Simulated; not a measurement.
## A convergence test on CdMoO4 (I4_1/a): k mesh of the hybrid

Aim: see how gap, energy and time of CdMoO4 (I4_1/a) follow the k mesh of the hybrid.

Method: DFT, HSE06, plane waves, PAW, in the unnamed code.

### 1. The starting structure

It takes space group I4_1/a (No. 88, tetragonal). The conventional cell has a = 5.156 Å, b = 5.156 Å, c = 11.196 Å, α = 90.00°, β = 90.00°, γ = 90.00°. Nearest to Cd lie 8 O at 2.40 to 2.41 Å. Nearest to Mo lie 4 O at 1.78 Å. Nearest to O lie 1 Mo at 1.78 Å and 2 Cd at 2.40 to 2.41 Å. Farther neighbours and most contacts between anions are not listed.

Geometry: measured cell, ions relaxed with LDA. The runs that relaxed it are not among those shown. The default PAW set here is soft_2. Its files were made with PBE.

### 2. k mesh of the hybrid: 2×2×2

The input, input.yaml:

```yaml
crystal:
  lattice:
    - [-2.578, 2.578, 5.598]
    - [2.578, -2.578, 5.598]
    - [2.578, 2.578, -5.598]
  atoms:
    - { symbol: Cd, position: [0.75, 0.25, 0.5] }
    - { symbol: Cd, position: [0.0, 0.0, 0.0] }
    - { symbol: Mo, position: [0.25, 0.75, 0.5] }
    - { symbol: Mo, position: [0.5, 0.5, 0.0] }
    - { symbol: O, position: [0.0069584136, 0.907320453, 0.5872757431] }
    - { symbol: O, position: [0.657320453, 0.57004471, 0.4003620394] }
    - { symbol: O, position: [0.32004471, 0.4196826705, 0.4127242569] }
    - { symbol: O, position: [0.1696826705, 0.2569584136, 0.5996379606] }
    - { symbol: O, position: [0.7430415864, 0.342679547, 0.9127242569] }
    - { symbol: O, position: [0.092679547, 0.67995529, 0.0996379606] }
    - { symbol: O, position: [0.42995529, 0.8303173295, 0.0872757431] }
    - { symbol: O, position: [0.5803173295, 0.9930415864, 0.9003620394] }
kpoints:
  mp_grid: { grid: [2, 2, 2] }
  band_path:
    path:
      - [0.0, 0.0, 0.0]
      - [0.0, 0.0, 0.5]
      - [0.25, 0.25, 0.25]
      - [0.0, 0.5, 0.0]
      - [0.5, 0.5, -0.5]
      - [0.30302004, 0.69697996, -0.30302004]
      - [-0.30302004, 0.30302004, 0.30302004]
      - [-0.10604008, 0.10604008, 0.5]
      - [0.0, 0.0, 0.1]
      - [0.25, 0.25, -0.25]
      - [0.15, 0.15, -0.15]
    npoints: 1
hamiltonian:
  xc: hse06
scf:
  occupations: { method: fixed }
  n_extra_bands: 8
output:
  eigenvalues: true
```

The run is started by

```
> dft run input.yaml --threads 3 --pin off --max-ram 92160MiB --backend cuda --events-out ev --progress --plain --runs-dir out --devices 1 --max-vram 13GiB
```

Numbers of over 12 decimals in the logs are rounded to 6 here.

Log:

```text
scf.n_extra_bands = 8 over 58 filled bands (N_el = 116.0): the run solves 66 bands
exact exchange: scf.exx.singularity resolves to wigner_seitz, which cuts the screened interaction at the faces of the exchange supercell's Wigner-Seitz cell, so that each pair interacts once, at the shortest of its separations (the periodic images that this leaves out come, for a point-like exchange hole, to about 0.004 eV on a filled level). The cut falls within the interaction's reach, and what an exchange supercel [...]
GPUs: using 1 of 1 available (devices: 1).
Engine: dft, x86_64-unknown-linux-gnu
Pseudopotentials: kind: paw
Pseudopotential: Cd, paw, valence charge 20, recommended cutoff 420 eV (normal), Cd.paw
Pseudopotential: Mo, paw, valence charge 14, recommended cutoff 420 eV (normal), Mo.paw
Pseudopotential: O, paw, valence charge 6, recommended cutoff 420 eV (normal), O.paw
Functional definition: HSE06
  parameter a = 0.25
  parameter omega = 0.11/bohr
  exchange = pbe_x - a*pbe_x_sr(omega) + a*exact_x_sr(omega)
  correlation = pbe_c
davidson cushion auto → on  (no smearing: the cushion is to keep the highest requested band from converging to the state above it; pin scf.eigensolver.cushion to override)
concurrent solve slots: 2 of 3 are kept, ahead of what memory takes: no pass of the eigensolver takes more rounds on 2
device memory: the entry about to start is reckoned to put 2.9 GiB on a device that reports 53.8 GiB free (of which the cap on the GPU budget leaves the run 13.0 GiB)
GPU FFT provider: cuFFT
GPU libraries: cuBLAS 13.8.2, cuFFT 12.4.0, cuSOLVER 12.3.4
Crystal: 12 atoms, lattice volume = 148.819 Å³
Basis set: ecut = 420 eV, 2899 PW (Γ)
Bands: 66, of which v1, the nominal top of the filled ones, is band 58 counted from 1 (57 counted from 0)
Symmetry: 8 space group operations
Space group: I41/a (ITA 88), of the structure as read, at distance tolerance 5.3e-5 Å
k-points: 4 of 8
Non-local potential: Cd, projectors of the file, l = 0: 3, l = 1: 2, l = 2: 2, l = 3: 1
Non-local potential: Mo, projectors of the file, l = 0: 3, l = 1: 2, l = 2: 2, l = 3: 1
Non-local potential: O, projectors of the file, l = 0: 2, l = 1: 2, l = 2: 1
PAW form: soft (Blöchl's): semilocal exchange-correlation on the pseudo side does not see the compensation charge
PAW frozen core: Cd, regenerated for the run's functional, and the local potential with it (the file was generated under x = pbe(κ = 0.804, μ = 0.219515), c = pbe(β = 0.066725))
PAW frozen core: Mo, regenerated for the run's functional, and the local potential with it (the file was generated under x = pbe(κ = 0.804, μ = 0.219515), c = pbe(β = 0.066725))
PAW frozen core: O, regenerated for the run's functional, and the local potential with it (the file was generated under x = pbe(κ = 0.804, μ = 0.219515), c = pbe(β = 0.066725))
PAW one-centre angular grid: Cd, 590 points (default); XC on 64 Gauss nodes
PAW one-centre angular grid: Mo, 590 points (default); XC on 64 Gauss nodes
PAW one-centre angular grid: O, 110 points (default); XC on 96 Gauss nodes
Initial density: superposition of atomic densities (neutral atoms: chi_scale 0, normalization atom), corrected by the library's trained network
Initial wavefunctions: pseudopotential atomic-orbital guess
GPU buffer pool allocated for 91125 grid points (all kernels)
GPU transforms: local potential and band sums: pruned to the plane-wave sphere, on 45×45×45
Functional: x = pbe(κ = 0.804, μ = 0.219515), c = pbe(β = 0.066725), warm-up for x = pbe(κ = 0.804, μ = 0.219515) + 0.25 (exact − pbe) at short range (hse, ω = 0.207870 Å⁻¹), c = pbe(β = 0.066725); HSE06 as pw.x's `hse` composes it (authors' and Libxc's form: `xc: wpbeh`)
SCF iter   1: F=—  HF=-30961.371313 eV  |F-HF|=—  |Δ(HF+E_count)|=         —  Δρ=2.91e-3  dr2=1.03e-2  ethr=1.77e-3  ⟨swp⟩=6.5  Hψ=1158  notcnv=0
preconditioner: auto → none  [insulator: Δε(μ)=2.486 eV  Ē_g=10.549 eV  n_scr=36 (ndim 8)  ℏωp=27.9 eV  f_vac=0.048]
[...]
SCF iter   4: F=—  HF=-30970.160213 eV  |F-HF|=—  |Δ(HF+E_count)|=   5.66e-2  Δρ=1.95e-3  dr2=4.58e-3  ethr=3.56e-7  ⟨swp⟩=4.0  Hψ=1078  notcnv=0
SCF iter   5: F=—  HF=-30970.159179 eV  |F-HF|=—  |Δ(HF+E_count)|=   1.03e-3  Δρ=4.55e-4  dr2=4.94e-4  ethr=3.56e-7  ⟨swp⟩=3.2  Hψ=849  notcnv=0
SCF iter   6: F=—  HF=-30970.161416 eV  |F-HF|=—  |Δ(HF+E_count)|=   2.24e-3  Δρ=6.83e-4  dr2=8.32e-4  ethr=1.34e-7  ⟨swp⟩=3.8  Hψ=789  notcnv=0
SCF iter   7: F=-30970.161224 eV  HF=-30970.161239 eV  |F-HF|=1.49e-5  |Δ(HF+E_count)|=   1.77e-4  Δρ=8.63e-5  dr2=3.69e-5  ethr=1.34e-7  ⟨swp⟩=3.0  Hψ=743  notcnv=0
SCF 2 stopped early in 7 iterations: F = -30970.161224 eV  dr2 = 3.69e-5
  greatest PAW one-centre occupation: 1.001 electrons in one spin orbital (limit 2), on the Cd atom at site 1 (counted from 0), in its partial waves of l = 1
hybrid outer 1: dexx = +7.378e-2 eV, tail = 2.43e-4 eV
GPU FFT provider: cuFFT
GPU libraries: cuBLAS 13.8.2, cuFFT 12.4.0, cuSOLVER 12.3.4
GPU buffer pool allocated for 91125 grid points (all kernels)
GPU transforms: local potential and band sums: pruned to the plane-wave sphere, on 45×45×45
Exchange kernel: α = 0.2500, screened, ω = 0.2079 Å⁻¹, Wigner–Seitz truncation, v(0) = 937.1148 eV·Å³, q-mesh 2×2×2, nearest image of the exchange supercell L = 10.31 Å, pair-density grid 32×32×32, without the augmentation charges, whose exchange is taken in its separable form by FFT convolution over the k-point mesh (sized by the pseudopotential files, 40×40×25 at the most), smooth part of the exact exchange by density-matrix convolution in up to 909.8 MiB of GPU memory as planned if the GPU has room (build and FFT work areas not counted)
Frozen-core exchange: fock
SCF iter   1: F=—  HF=-30970.160702 eV  |F-HF|=—  |Δ(HF+E_count)|=         —  Δρ=1.65e-4  dr2=5.34e-5  ethr=1.05e-6  ⟨swp⟩=3.2  Hψ=636  notcnv=0
preconditioner: auto → none  [insulator: Δε(μ)=3.875 eV  Ē_g=12.617 eV  n_scr=36 (ndim 8)  ℏωp=27.9 eV  f_vac=0.053]
iter 2 solved again at ethr=4.46e-10 eV; its pass at ethr=4.23e-8 eV (dr2=5.18e-7 eV) is discarded
SCF iter   2: F=—  HF=-30970.160692 eV  |F-HF|=—  |Δ(HF+E_count)|=   9.94e-6  Δρ=3.47e-5  dr2=9.49e-7  ethr=4.46e-10  ⟨swp⟩=3.5  Hψ=1379  notcnv=0
SCF iter   3: F=—  HF=-30970.160695 eV  |F-HF|=—  |Δ(HF+E_count)|=   2.50e-6  Δρ=1.15e-5  dr2=1.32e-7  ethr=4.46e-10  ⟨swp⟩=4.8  Hψ=815  notcnv=0  defer=4
SCF iter   4: F=-30970.160695 eV  HF=-30970.160695 eV  |F-HF|=1.89e-8  |Δ(HF+E_count)|=   3.37e-8  Δρ=4.20e-6  dr2=2.97e-8  ethr=8.32e-11  ⟨swp⟩=3.5  Hψ=769  notcnv=0
SCF 3 converged in 4 iterations: F = -30970.160695 eV  dr2 = 2.97e-8
hybrid outer 2: dexx = +3.925e-6 eV, tail = 1.57e-7 eV, Δε = 4.96e-3 eV (about 1.55e-4 eV left of the loop's levels)
device memory: the entry about to start is reckoned to put 1.4 GiB on a device that reports 55.0 GiB free (of which the cap on the GPU budget leaves the run 13.0 GiB)
NSCF: frozen V_eff on 11 k-points
hybrid SCF converged: 2 outer / 11 inner (+4 warm-up), last move |dexx| = 3.92e-6 eV, tail = 1.57e-7 eV
Stability not checked: this state was not tested for a lower state beside it, because the functional holds exact exchange (a hybrid, or Hartree-Fock), whose exchange loop this test does not read (fock_operator; see scf.lower_state_search)
Free energy (F): -30970.160696 eV
Frozen-core exchange: fock
Harris-Foulkes:  -30970.160696 eV  (|F-HF|=1.89e-8)
Internal energy: -30970.160696 eV  (E = F + TS)
E sigma→0 (E₀):  -30970.160696 eV
Fermi energy:    7.795129 eV
--- Per-component energies (eV) ---
  E_band       = -1537.542331
  E_kinetic    = 3291.105347
  E_local      = -11374.259550  (includes V_loc(G=0)·N_el)
  E_nonlocal   = 726.313123
  E_hartree    = 4700.521509
  E_xc         = -1044.031202
  E_vxc        = -1306.149010  (∫ρ·V_xc dr)
  E_exx        = -413.809754  (= α·E_x^exact, valence–valence)
  E_paw        = -15693.507239  (= ΣΔE_a)
  E_vpaw       = -1447.992021  (= ΣTr[D̂ρ^β])
  E_aug_tail   = 0.019508  (compensation charges beyond the density's cutoff)
  E_ewald      = -11160.216658
  E_core_change = -2.295779  (= ΣΔE_core)
  E_smearing   = -0.000000  (= −TS)
  E_closure    = -0.000000  (closes the sum)
  Σ components = -30970.160696   (vs F -30970.160696, Δ=0.00e0)
--- Band table (eV) ---
  k-point 0: bands = [... 54 lower, 7.2330, 7.5545, 7.7951, 7.7951, 11.6675, 12.8678, 13.2742, 13.3005, ... 4 higher]
  k-point 1: bands = [... 54 lower, 7.1960, 7.1960, 7.2695, 7.2695, 13.1015, 13.1015, 13.2842, 13.2842, ... 4 higher]
  k-point 2: bands = [... 54 lower, 7.1336, 7.2478, 7.4335, 7.6041, 12.6602, 12.8999, 13.0233, 13.1265, ... 4 higher]
  k-point 3: bands = [... 54 lower, 7.5767, 7.5767, 7.6889, 7.6889, 11.9345, 11.9345, 13.2567, 13.2567, ... 4 higher]
```

The job ended after 40 s (1 × NVIDIA H100 80GB HBM3 (shared by 6 runs) with 3 threads of AMD EPYC 7R13 (Zen 3), shared host; peak memory 1.3 GiB).

In the SCF lines HF is the Harris–Foulkes energy and dr2 the Hartree energy of the density residual, in eV; the loop may stop once dr2 is under the threshold and the program's other checks hold. Hψ counts applications of the Hamiltonian.

Numbers from this step:

```
gap                     : 3.841 eV
valence top at          : k = (0.000, 0.000, 0.100)
conduction bottom at    : k = (0.250, 0.250, -0.250)
least direct gap        : 3.872 eV
exact-exchange fraction : 0.25
```

The gap is indirect, with the least direct gap 0.03 eV higher.

### 3. k mesh of the hybrid: 4×4×4

input.yaml: that of step 2 with these lines changed.

```diff
@@ -19,3 +19,3 @@
 kpoints:
-  mp_grid: { grid: [2, 2, 2] }
+  mp_grid: { grid: [4, 4, 4] }
   band_path:
@@ -41 +41,5 @@
   eigenvalues: true
+  write_density: true
+  write_potential: true
+  elf: true
+  volumetric_format: npy
```

Log:

```text
[...]
GPUs: using 1 of 1 available (devices: 1).
[...]
GPU FFT provider: cuFFT
GPU libraries: cuBLAS 13.8.2, cuFFT 12.4.0, cuSOLVER 12.3.4
Crystal: 12 atoms, lattice volume = 148.819 Å³
Basis set: ecut = 420 eV, 2899 PW (Γ)
Bands: 66, of which v1, the nominal top of the filled ones, is band 58 counted from 1 (57 counted from 0)
Symmetry: 8 space group operations
[...]
k-points: 14 of 64
[...]
Fermi energy:    7.796883 eV
[...]
--- Band table (eV; the first three rows and the last of 14) ---
  k-point 0: bands = [... 54 lower, 7.2348, 7.5543, 7.7969, 7.7969, 11.6628, 12.8678, 13.2716, 13.2984, ... 4 higher]
  k-point 1: bands = [... 54 lower, 7.2127, 7.3078, 7.3449, 7.7311, 12.3547, 13.0639, 13.1988, 13.3206, ... 4 higher]
  k-point 2: bands = [... 54 lower, 7.1949, 7.1949, 7.2695, 7.2695, 13.1039, 13.1039, 13.2859, 13.2859, ... 4 higher]
  k-point 13: bands = [... 54 lower, 7.5784, 7.5784, 7.6919, 7.6919, 11.9298, 11.9298, 13.2557, 13.2557, ... 4 higher]
[key lines of the parts left out:]
Free energy (F): -30970.157402 eV
```

It took 76 s on 1 × NVIDIA H100 80GB HBM3 (shared by 6 runs) with 3 threads; peak memory 1.9 GiB.

This step gave:

- gap: 3.835 eV
- valence top at: k = (0.000, 0.000, 0.100)
- conduction bottom at: k = (0.250, 0.250, -0.250)
- least direct gap: 3.866 eV

The gap is 3.835 eV, −0.006 eV from the run before at this level.

### 4. k mesh of the hybrid: 6×6×6

input.yaml: that of step 3 with these lines changed.

```diff
@@ -19,3 +19,3 @@
 kpoints:
-  mp_grid: { grid: [4, 4, 4] }
+  mp_grid: { grid: [6, 6, 6] }
   band_path:
@@ -41,5 +41 @@
   eigenvalues: true
-  write_density: true
-  write_potential: true
-  elf: true
-  volumetric_format: npy
```

Log:

```text
[...]
GPUs: using 1 of 1 available (devices: 1).
[...]
GPU FFT provider: cuFFT
GPU libraries: cuBLAS 13.8.2, cuFFT 12.4.0, cuSOLVER 12.3.4
Crystal: 12 atoms, lattice volume = 148.819 Å³
Basis set: ecut = 420 eV, 2899 PW (Γ)
Bands: 66, of which v1, the nominal top of the filled ones, is band 58 counted from 1 (57 counted from 0)
Symmetry: 8 space group operations
[...]
k-points: 36 of 216
[...]
Fermi energy:    7.798182 eV
[...]
--- Band table (eV; the first three rows and the last of 36) ---
  k-point 0: bands = [... 54 lower, 7.2348, 7.5543, 7.7969, 7.7969, 11.6628, 12.8678, 13.2716, 13.2984, ... 4 higher]
  k-point 1: bands = [... 54 lower, 7.3334, 7.4156, 7.5093, 7.7982, 12.0219, 12.9606, 13.2319, 13.2814, ... 4 higher]
  k-point 2: bands = [... 54 lower, 7.0830, 7.2764, 7.3112, 7.5855, 12.6773, 13.1695, 13.1713, 13.3740, ... 4 higher]
  k-point 35: bands = [... 54 lower, 7.5784, 7.5784, 7.6919, 7.6919, 11.9298, 11.9298, 13.2557, 13.2557, ... 4 higher]
[key lines of the parts left out:]
Free energy (F): -30970.156887 eV
```

It took 3 min on 1 × NVIDIA H100 80GB HBM3 (shared by 6 runs) with 3 threads; peak memory 3.4 GiB; 6 min of CPU time.

This step gave:

```yaml
gap: 3.835 eV
valence_top_at: k = (0.000, 0.000, 0.100)
conduction_bottom_at: k = (0.250, 0.250, -0.250)
least_direct_gap: 3.866 eV
```

The gap is 3.835 eV, as in the run before at this level.

### 5. The series

Differences are against the last row; a negative gap means that bands overlap, and a run with a band path holds that path's time. Times are wall times on 1 × NVIDIA H100 80GB HBM3 (shared by 6 runs) with 3 threads of AMD EPYC 7R13 (Zen 3), shared host, good to a factor of about two.

| k mesh of the hybrid | gap (eV) | direct gap (eV) | gap error (eV) | energy error (meV/atom) | irreducible k | time |
| --- | --- | --- | --- | --- | --- | --- |
| 2×2×2 | 3.841 | 3.872 | +0.006 | −0.3 | 4 | 40 s |
| 4×4×4 | 3.835 | 3.866 | +0.000 | +0.0 | 14 | 76 s |
| 6×6×6 | 3.835 | 3.866 | +0.000 | +0.0 | 36 | 3 min |

### 6. What came out

```yaml
2x2x2: 3.841 eV
4x4x4: 3.835 eV
6x6x6: 3.835 eV
```

The gap holds to 0.02 eV from 2×2×2 on, the cheapest setting tried. At 2×2×2 the gap is off by +0.006 eV and the energy by +0 meV/atom. The gap is read over the mesh and added points near the edges, so meshes differ mainly through the density and, for a hybrid, the exchange operator.

[Paths, hosts, dates, memory and timing lines, banners, echoed tables and standing remarks are left out of the program output.]

[Logs are printed without paths, hosts, clocks, repeated set-up lines and the standing remarks that a program may print on its own settings, such as how far it seeks lower states.]

[Runs of the session that timed out or met a known fault of the program may be left out.]

[Cells called generated may have been cut or substituted from an entry of the Crystallography Open Database or the Materials Project.]

[Hosts, paths, dates, database ids (printed as entryN), source tags and the programs' standing remarks are cut or masked in the printed files.]
